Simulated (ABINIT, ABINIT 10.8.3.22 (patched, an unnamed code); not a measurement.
# How the form of the self-energy moves the gap of AlN (F-43m)

Wanted: the gap of AlN (F-43m) under several approximations, with cost.

Program: ABINIT 10.8.3.22 (patched build). Level of theory: PBE and many-body steps on it, plane waves. Results are calculated unless marked as measured.

## (1) The structure

It takes space group F-43m (No. 216, cubic). Conventional cell: a = 4.368 Å, b = 4.368 Å, c = 4.368 Å, α = 90.00°, β = 90.00°, γ = 90.00°. Nearest to Al lie 4 N at 1.89 Å. Nearest to N lie 4 Al at 1.89 Å. Farther neighbours and most contacts between anions are not listed.

The cell and positions are those that the Materials Project relaxed with its own functionals (PBE, PBE+U or r2SCAN), kept fixed. This is not the form that AlN usually takes at ambient conditions.

## (2) Empty states on the mesh, 6×6×6 mesh, 72 bands

This step: ABINIT 10.8.3.22 (patched build); DFT, PBE, plane waves, norm-conserving pseudopotentials.

The sums over transitions need many empty states on a uniform mesh; this step solves for them.

Input file run.abi:

```
acell 3*1.0 Angstrom
rprim 
  -0.000000000000 2.183993559600 2.183993559600
  2.183993559600 -0.000000000000 2.183993559600
  2.183993559600 2.183993559600 -0.000000000000
ntypat 2
znucl 13 7
natom 2
typat 1 2
xred 
  0.000000000000 0.000000000000 0.000000000000
  0.750000000000 0.750000000000 0.750000000000
pp_dirpath "pseudos"
pseudos "Al.upf, N.upf"
ecut 36
ngkpt 6 6 6
nshiftk 1
shiftk 0 0 0
kptopt 1
chksymbreak 0
iscf -2
irdden 1
istwfk *1
nband 72
nbdbuf 6
tolwfr 1e-09
nstep 60
prtvol 0
indata_prefix "in"
outdata_prefix "out"
tmpdata_prefix "tmp"
```

Command:

```
> abinit run.abi > log
```

Numbers of over 12 decimals in the logs are rounded to 6 here.

The program printed:

```text
.Version 10.8.3.22 of ABINIT. v10.8.2 released Aug 2026.

 Symmetries : space group F-4 3 m (#216); Bravais cF (face-center cubic)
[... echo of the input left out ...]
== DATASET  1 ==================================================================
-   mpi_nproc: 1, omp_nthreads: -1 (-1 if OMP is not activated)

--- !DatasetInfo
iteration_state: {dtset: 1, }
dimensions: {natom: 2, nkpt: 16, mband: 72, nsppol: 1, nspinor: 1, nspden: 1, mpw: 1464, }
cutoff_energies: {ecut:  36.0, pawecutdg:  -1.0, }
[...]
3.32521    3.32521    4.00716    4.00716    4.00716    4.01306    4.14161    4.14161
   4.40198    4.40198    4.40198    4.50451    4.67969    4.68073    4.69915    4.69915
 prteigrs : prtvol=0 or 1, do not print more k-points.

== END DATASET(S) ==============================================================
================================================================================

 -outvars: echo values of variables after computation  --------
            nband          72
             nkpt          16
          spgroup         216
 [... the other variables as echoed above ...]

 Calculation completed.
```

Run time: 38 s. Hardware: 1 MPI rank of Intel Xeon Platinum 8259CL at 2.50GHz (Skylake/Cascade Lake), shared host; peak memory 0.08 GiB.

This step gave:

```yaml
gap: 3.325 eV
k_of_the_valence_top: 0, 0, 0
k_of_the_conduction_bottom: 0.5, 0.5, 0
least_direct_gap: 4.192 eV
k_points_computed: 16
lowest_point_of_the_top_converged_band_above_the_valence_top: 106.1802 eV
```

On this mesh the gap is 3.325 eV.

The density comes from a self-consistent run that is not shown.

## (3) Screening, 6×6×6 mesh, 29 bands, screening to 141.5 eV

The RPA dielectric matrix is built and inverted for each q.

This step: RPA screening on PBE, plane waves, norm-conserving pseudopotentials.

Edit run.abi of step 2 so:

```diff
@@ -20,10 +20,11 @@
 chksymbreak 0
-iscf -2
-irdden 1
 istwfk *1
-nband 72
-nbdbuf 6
-tolwfr 1e-09
-nstep 60
-prtvol 0
+occopt 1
+irdwfk 1
+optdriver 3
+nband 29
+ecuteps 5.2
+inclvkb 2
+awtr 1
+symchi 1
 indata_prefix "in"
```

Command:

```
> abinit run.abi > log
```

The program printed:

```text
.Version 10.8.3.22 of ABINIT. v10.8.2 released Aug 2026.

 Symmetries : space group F-4 3 m (#216); Bravais cF (face-center cubic)
[... echo of the input left out ...]
== DATASET  1 ==================================================================
-   mpi_nproc: 1, omp_nthreads: -1 (-1 if OMP is not activated)

--- !DatasetInfo
iteration_state: {dtset: 1, }
dimensions: {natom: 2, nkpt: 16, mband: 29, nsppol: 1, nspinor: 1, nspden: 1, mpw: 1464, }
cutoff_energies: {ecut:  36.0, pawecutdg:  -1.0, }
electrons: {nelect:   8.00000000E+00, charge:   0.00000000E+00, occopt:   1.00000000E+00, tsmear:   1.00000000E-02, }

 SCREENING: Calculation of the susceptibility and dielectric matrices

 Based on a program developped by R.W. Godby, V. Olevano, G. Onida, and L. Reining.
 Incorporated in ABINIT by V. Olevano, G.-M. Rignanese, and M. Torrent.
.Using double precision arithmetic ; gwpc =  8

[... cell and pseudopotentials left out ...]
--------------------------------------------------------------------------------

 ==== K-mesh for the wavefunctions ====
 Number of points in the irreducible wedge :    16
[... list of points left out ...]
 Together with 24 symmetry operations and time-reversal symmetry
 yields   216 points in the full Brillouin Zone.

 ==== Q-mesh for the screening function ====
 Number of points in the irreducible wedge :    16
[... list of points left out ...]
 Together with 24 symmetry operations and time-reversal symmetry
 yields   216 points in the full Brillouin Zone.

 setmesh: FFT mesh size selected  =    24x   24x   24
          total number of points  =        13824

 vcoul_init : cutoff-mode = AUXILIARY_FUNCTION
 q-points for optical limit:   1
     1)      0.000010    0.000020    0.000030

- screening: taking advantage of time-reversal symmetry
- Maximum band index for partially occupied states nbvw = 4
- Remaining bands to be divided among processors   nbcw = 25
- Number of bands treated by each node ~25

 Number of electrons calculated from density =    8.0000; Expected =    8.0000
 average of density, n =  0.056900
 r_s =    1.6129
 omega_plasma =   23.0097 [eV]

 calculating chi0 at frequencies [eV] :
  1    0.000000E+00    0.000000E+00
  2    0.000000E+00    2.300966E+01

--------------------------------------------------------------------------------
  q-point number  1        q = ( 0.000000, 0.000000, 0.000000) [r.l.u.]
--------------------------------------------------------------------------------
[... chi0 elements left out ...]
 For q-point:  0.000010 0.000020 0.000030
  dielectric constant =   4.3687
  dielectric constant without local fields =   4.7931

  Average fulfillment of the sum rule on Im[epsilon] for q-point    1 :     55.30  [%]
[... wings left out ...]
  q-point number  2        q = ( 0.166667, 0.000000, 0.000000) [r.l.u.]
--------------------------------------------------------------------------------
[... chi0 elements left out ...]
  Average fulfillment of the sum rule on Im[epsilon] for q-point    2 :     82.16  [%]

 [... 14 further q-points ...]
```

It took 31 s on 1 MPI rank; peak memory 0.18 GiB.

Numbers from this step:

```yaml
eps_infinity_with_local_fields_on_this_mesh_along_the_program_s_q_direction: 4.369
the_same_without_local_fields: 4.793
plasma_frequency: 23.01 eV
plane_waves_in_the_screening_matrix: 65
```

Local fields lower ε∞ by 9 %.

## (4) G0W0, Godby-Needs plasmon pole

The self-energy is evaluated for the states that the input lists, and the levels follow from it, in one-shot runs by the linearised quasiparticle equation.

This step: G0W0 on PBE, plane waves, norm-conserving pseudopotentials.

Edit run.abi of step 3 so:

```diff
@@ -23,8 +23,17 @@
 irdwfk 1
-optdriver 3
+optdriver 4
 nband 29
+gwcalctyp 0
+ecutsigx 36
+symsigma 1
+nkptgw 2
+kptgw 
+  0.0000000000 0.0000000000 0.0000000000
+  0.5000000000 0.5000000000 0.0000000000
+bdgw 
+  2 8
+  3 6
 ecuteps 5.2
-inclvkb 2
-awtr 1
-symchi 1
+irdscr 1
+ppmodel 1
 indata_prefix "in"
```

Command:

```
> abinit run.abi > log
```

The program printed:

```text
.Version 10.8.3.22 of ABINIT. v10.8.2 released Aug 2026.

 Symmetries : space group F-4 3 m (#216); Bravais cF (face-center cubic)
[... echo of the input left out ...]
== DATASET  1 ==================================================================
-   mpi_nproc: 1, omp_nthreads: -1 (-1 if OMP is not activated)

--- !DatasetInfo
iteration_state: {dtset: 1, }
dimensions: {natom: 2, nkpt: 16, mband: 29, nsppol: 1, nspinor: 1, nspden: 1, mpw: 1464, }
cutoff_energies: {ecut:  36.0, pawecutdg:  -1.0, }
electrons: {nelect:   8.00000000E+00, charge:   0.00000000E+00, occopt:   1.00000000E+00, tsmear:   1.00000000E-02, }

 SIGMA: Calculation of the GW corrections

 Based on a program developped by R.W. Godby, V. Olevano, G. Onida, and L. Reining.
 Incorporated in ABINIT by V. Olevano, G.-M. Rignanese, and M. Torrent.
.Using double precision arithmetic ; gwpc =  8

[... cell and pseudopotentials left out ...]
--------------------------------------------------------------------------------

 ==== K-mesh for the wavefunctions ====
 Number of points in the irreducible wedge :    16
[... list of points left out ...]
 Together with 24 symmetry operations and time-reversal symmetry
 yields   216 points in the full Brillouin Zone.

 ==== Q-mesh for screening function ====
 Number of points in the irreducible wedge :    16
[... list of points left out ...]
 Together with 24 symmetry operations and time-reversal symmetry
 yields   216 points in the full Brillouin Zone.

 vcoul_init : cutoff-mode = AUXILIARY_FUNCTION
 q-points for optical limit:   1
     1)      0.000010    0.000020    0.000030
 setmesh: FFT mesh size selected  =    32x   32x   32
          total number of points  =        32768

 Number of electrons calculated from density =    8.0000; Expected =    8.0000
 average of density, n =  0.056900
 r_s =    1.6129
 omega_plasma =   23.0097 [eV]

 === KS Band Gaps ===
  >>>> For spin  1
   Minimum direct gap =   4.1921 [eV], located at k-point      :   0.0000  0.0000  0.0000
   Fundamental gap    =   3.3248 [eV], Top of valence bands at :   0.0000  0.0000  0.0000
                                       Bottom of conduction at :   0.5000  0.5000  0.0000
 SIGMA fundamental parameters:
 PLASMON POLE MODEL  1
 number of plane-waves for SigmaX                 1459
 number of plane-waves for SigmaC and W             65
 number of plane-waves for wavefunctions          1459
 number of bands                                    29
 number of independent spin polarizations            1
 number of spinorial components                      1
 number of k-points in IBZ                          16
 number of q-points in IBZ                          16
 number of symmetry operations                      24
 number of k-points in BZ                          216
 number of q-points in BZ                          216
 number of frequencies for dSigma/dE                 9
 frequency step for dSigma/dE [eV]                0.25
 number of omega for Sigma on real axis              0
 max omega for Sigma on real axis  [eV]           0.00
 zcut for avoiding poles [eV]                     0.10

 EPSILON^-1 parameters (SCR file):
 dimension of the eps^-1 matrix on file             65
 dimension of the eps^-1 matrix used                65
 number of plane-waves for wavefunctions          1459
 number of bands                                    29
 number of q-points in IBZ                          16
 number of frequencies                               2
 number of real frequencies                          1
 number of imag frequencies                          1

 matrix elements of self-energy operator (all in [eV])

 Perturbative Calculation

--- !SelfEnergy_ee
iteration_state: {dtset: 1, }
kpoint     : [   0.000,    0.000,    0.000, ]
spin       : 1
KS_gap     :    4.192
QP_gap     :    5.440
Delta_QP_KS:    1.248
data: !SigmaeeData |
     Band     E0 <VxcDFT>   SigX SigC(E0)      Z dSigC/dE  Sig(E)    E-E0       E
        2   5.159 -16.959 -20.996   3.530   0.791  -0.264 -17.360  -0.400   4.758
        3   5.159 -16.959 -20.996   3.530   0.791  -0.264 -17.360  -0.400   4.758
        4   5.159 -16.959 -20.996   3.530   0.791  -0.264 -17.360  -0.400   4.758
        5   9.351 -12.531  -8.056  -3.441   0.820  -0.220 -11.683   0.848  10.199
        6  17.748  -9.892  -4.092  -4.673   0.816  -0.226  -8.972   0.920  18.668
        7  17.748  -9.892  -4.092  -4.673   0.816  -0.226  -8.972   0.920  18.668
        8  17.748  -9.892  -4.092  -4.673   0.816  -0.226  -8.972   0.920  18.668

--- !SelfEnergy_ee
iteration_state: {dtset: 1, }
kpoint     : [   0.500,    0.500,    0.000, ]
spin       : 1
KS_gap     :    5.100
QP_gap     :    6.411
Delta_QP_KS:    1.311
data: !SigmaeeData |
     Band     E0 <VxcDFT>   SigX SigC(E0)      Z dSigC/dE  Sig(E)    E-E0       E
        3   3.383 -15.432 -20.146   3.746   0.786  -0.271 -16.193  -0.761   2.622
        4   3.383 -15.432 -20.146   3.746   0.786  -0.271 -16.193  -0.761   2.622
        5   8.483  -9.206  -5.016  -3.532   0.837  -0.195  -8.656   0.550   9.033
        6  13.810  -9.461  -4.383  -4.062   0.839  -0.192  -8.608   0.852  14.663

== END DATASET(S) ==============================================================
================================================================================

 -outvars: echo values of variables after computation  --------
           etotal      0.0000000000E+00
            nband          29
             nkpt          16
          spgroup         216
 [... the other variables as echoed above ...]

 Calculation completed.
```

Elapsed: 5.6 s, on 1 MPI rank; peak memory 0.18 GiB.

This step gave:

| Property | Result |
| --- | --- |
| G0W0 gap on the points computed | 4.275 eV |
| starting gap on the mesh | 3.325 eV |
| k of the valence top | 0, 0, 0 |
| k of the conduction bottom | 0.5, 0.5, 0 |
| Z at the valence top | 0.791 |
| Z at the conduction bottom | 0.837 |
| least direct G0W0 gap on the computed points | 5.441 eV |

The gap on the mesh goes from 3.32 eV to 4.27 eV, a correction of +0.95 eV.

## (5) G0W0, Hybertsen-Louie plasmon pole

Edit run.abi of step 4 so:

```diff
@@ -37,3 +37,3 @@
 irdscr 1
-ppmodel 1
+ppmodel 2
 indata_prefix "in"
```

Command:

```
> abinit run.abi > log
```

The program printed:

```text
.Version 10.8.3.22 of ABINIT. v10.8.2 released Aug 2026.

 Symmetries : space group F-4 3 m (#216); Bravais cF (face-center cubic)
[... echo of the input left out ...]
== DATASET  1 ==================================================================
-   mpi_nproc: 1, omp_nthreads: -1 (-1 if OMP is not activated)

--- !DatasetInfo
iteration_state: {dtset: 1, }
dimensions: {natom: 2, nkpt: 16, mband: 29, nsppol: 1, nspinor: 1, nspden: 1, mpw: 1464, }
cutoff_energies: {ecut:  36.0, pawecutdg:  -1.0, }
electrons: {nelect:   8.00000000E+00, charge:   0.00000000E+00, occopt:   1.00000000E+00, tsmear:   1.00000000E-02, }

 SIGMA: Calculation of the GW corrections

 Based on a program developped by R.W. Godby, V. Olevano, G. Onida, and L. Reining.
 Incorporated in ABINIT by V. Olevano, G.-M. Rignanese, and M. Torrent.
.Using double precision arithmetic ; gwpc =  8

[... cell and pseudopotentials left out ...]
--------------------------------------------------------------------------------

 ==== K-mesh for the wavefunctions ====
 Number of points in the irreducible wedge :    16
[... list of points left out ...]
 Together with 24 symmetry operations and time-reversal symmetry
 yields   216 points in the full Brillouin Zone.

 ==== Q-mesh for screening function ====
 Number of points in the irreducible wedge :    16
[... list of points left out ...]
 Together with 24 symmetry operations and time-reversal symmetry
 yields   216 points in the full Brillouin Zone.

 vcoul_init : cutoff-mode = AUXILIARY_FUNCTION
 q-points for optical limit:   1
     1)      0.000010    0.000020    0.000030
 setmesh: FFT mesh size selected  =    32x   32x   32
          total number of points  =        32768

 Number of electrons calculated from density =    8.0000; Expected =    8.0000
[...]
number of omega for Sigma on real axis              0
 max omega for Sigma on real axis  [eV]           0.00
 zcut for avoiding poles [eV]                     0.10

 EPSILON^-1 parameters (SCR file):
 dimension of the eps^-1 matrix on file             65
 dimension of the eps^-1 matrix used                65
 number of plane-waves for wavefunctions          1459
 number of bands                                    29
 number of q-points in IBZ                          16
 number of frequencies                               2
 number of real frequencies                          1
 number of imag frequencies                          1

 matrix elements of self-energy operator (all in [eV])

 Perturbative Calculation

--- !SelfEnergy_ee
iteration_state: {dtset: 1, }
kpoint     : [   0.000,    0.000,    0.000, ]
spin       : 1
KS_gap     :    4.192
QP_gap     :    5.440
Delta_QP_KS:    1.248
data: !SigmaeeData |
     Band     E0 <VxcDFT>   SigX SigC(E0)      Z dSigC/dE  Sig(E)    E-E0       E
        2   5.159 -16.959 -20.996   3.292   0.832  -0.202 -17.579  -0.620   4.539
        3   5.159 -16.959 -20.996   3.292   0.832  -0.202 -17.579  -0.620   4.539
        4   5.159 -16.959 -20.996   3.292   0.832  -0.202 -17.579  -0.620   4.539
[...]
--- !SelfEnergy_ee
iteration_state: {dtset: 1, }
kpoint     : [   0.500,    0.500,    0.000, ]
spin       : 1
KS_gap     :    5.100
QP_gap     :    6.534
Delta_QP_KS:    1.434
data: !SigmaeeData |
     Band     E0 <VxcDFT>   SigX SigC(E0)      Z dSigC/dE  Sig(E)    E-E0       E
[...]
5   8.483  -9.206  -5.016  -3.745   0.861  -0.161  -8.822   0.383   8.866
        6  13.810  -9.461  -4.383  -4.228   0.862  -0.159  -8.728   0.732  14.543

== END DATASET(S) ==============================================================
================================================================================

 -outvars: echo values of variables after computation  --------
           etotal      0.0000000000E+00
            nband          29
             nkpt          16
          spgroup         216
 [... the other variables as echoed above ...]

 Calculation completed.
```

Run time: 6.1 s. Hardware: 1 MPI rank; peak memory 0.18 GiB.

Numbers from this step:

* G0W0 gap on the points computed: 4.327 eV
* starting gap on the mesh: 3.325 eV
* k of the valence top: 0, 0, 0
* k of the conduction bottom: 0.5, 0.5, 0
* Z at the valence top: 0.832
* Z at the conduction bottom: 0.861
* least direct G0W0 gap on the computed points: 5.440 eV

Against G0W0 in ABINIT (6×6×6 mesh, 29 bands, screening to 141.5 eV, Godby-Needs plasmon pole), the gap moves by +0.052 eV.

## (6) G0W0, Engel-Farid plasmon pole

Edit run.abi of step 5 so:

```diff
@@ -37,3 +37,3 @@
 irdscr 1
-ppmodel 2
+ppmodel 4
 indata_prefix "in"
```

Command:

```
> abinit run.abi > log
```

The program printed:

```text
.Version 10.8.3.22 of ABINIT. v10.8.2 released Aug 2026.

 Symmetries : space group F-4 3 m (#216); Bravais cF (face-center cubic)
[... echo of the input left out ...]
== DATASET  1 ==================================================================
-   mpi_nproc: 1, omp_nthreads: -1 (-1 if OMP is not activated)

--- !DatasetInfo
iteration_state: {dtset: 1, }
dimensions: {natom: 2, nkpt: 16, mband: 29, nsppol: 1, nspinor: 1, nspden: 1, mpw: 1464, }
cutoff_energies: {ecut:  36.0, pawecutdg:  -1.0, }
[...]
Band     E0 <VxcDFT>   SigX SigC(E0)      Z dSigC/dE  Sig(E)    E-E0       E
[...]
5   8.483  -9.206  -5.016  -3.680   0.848  -0.179  -8.774   0.432   8.915
        6  13.810  -9.461  -4.383  -4.179   0.851  -0.176  -8.696   0.764  14.575

== END DATASET(S) ==============================================================
================================================================================

 -outvars: echo values of variables after computation  --------
           etotal      0.0000000000E+00
            nband          29
             nkpt          16
          spgroup         216
 [... the other variables as echoed above ...]

 Calculation completed.
```

Run time: 4.4 s. Hardware: 1 MPI rank; peak memory 0.18 GiB.

Numbers from this step:

```
G0W0 gap on the points computed              : 4.275 eV
starting gap on the mesh                     : 3.325 eV
k of the valence top                         : 0, 0, 0
k of the conduction bottom                   : 0.5, 0.5, 0
least direct G0W0 gap on the computed points : 5.472 eV
```

Against G0W0 in ABINIT (6×6×6 mesh, 29 bands, screening to 141.5 eV, Godby-Needs plasmon pole), the gap moves by +0.000 eV.

(Part 1 of 2 ends here.)

[Paths, hosts, dates, memory and timing lines, banners, echoed tables and standing remarks are left out of the program output.]

[Logs are printed without paths, hosts, clocks, repeated set-up lines and the standing remarks that a program may print on its own settings, such as how far it seeks lower states.]

[Runs of the session that timed out or met a known fault of the program may be left out.]

[Hosts, paths, dates, database ids (printed as entryN), source tags and the programs' standing remarks are cut or masked in the printed files.]

[G0W0 gaps are taken among the corrected bands and points alone; a level outside them can change the order at an edge.]

[Where the unnamed code stands beside ABINIT at settings called matched, ABINIT's density can come from a denser mesh and the files from another edition; pairs whose starting gaps differed by over 0.03 eV were left out, so agreement reads better than it is.]
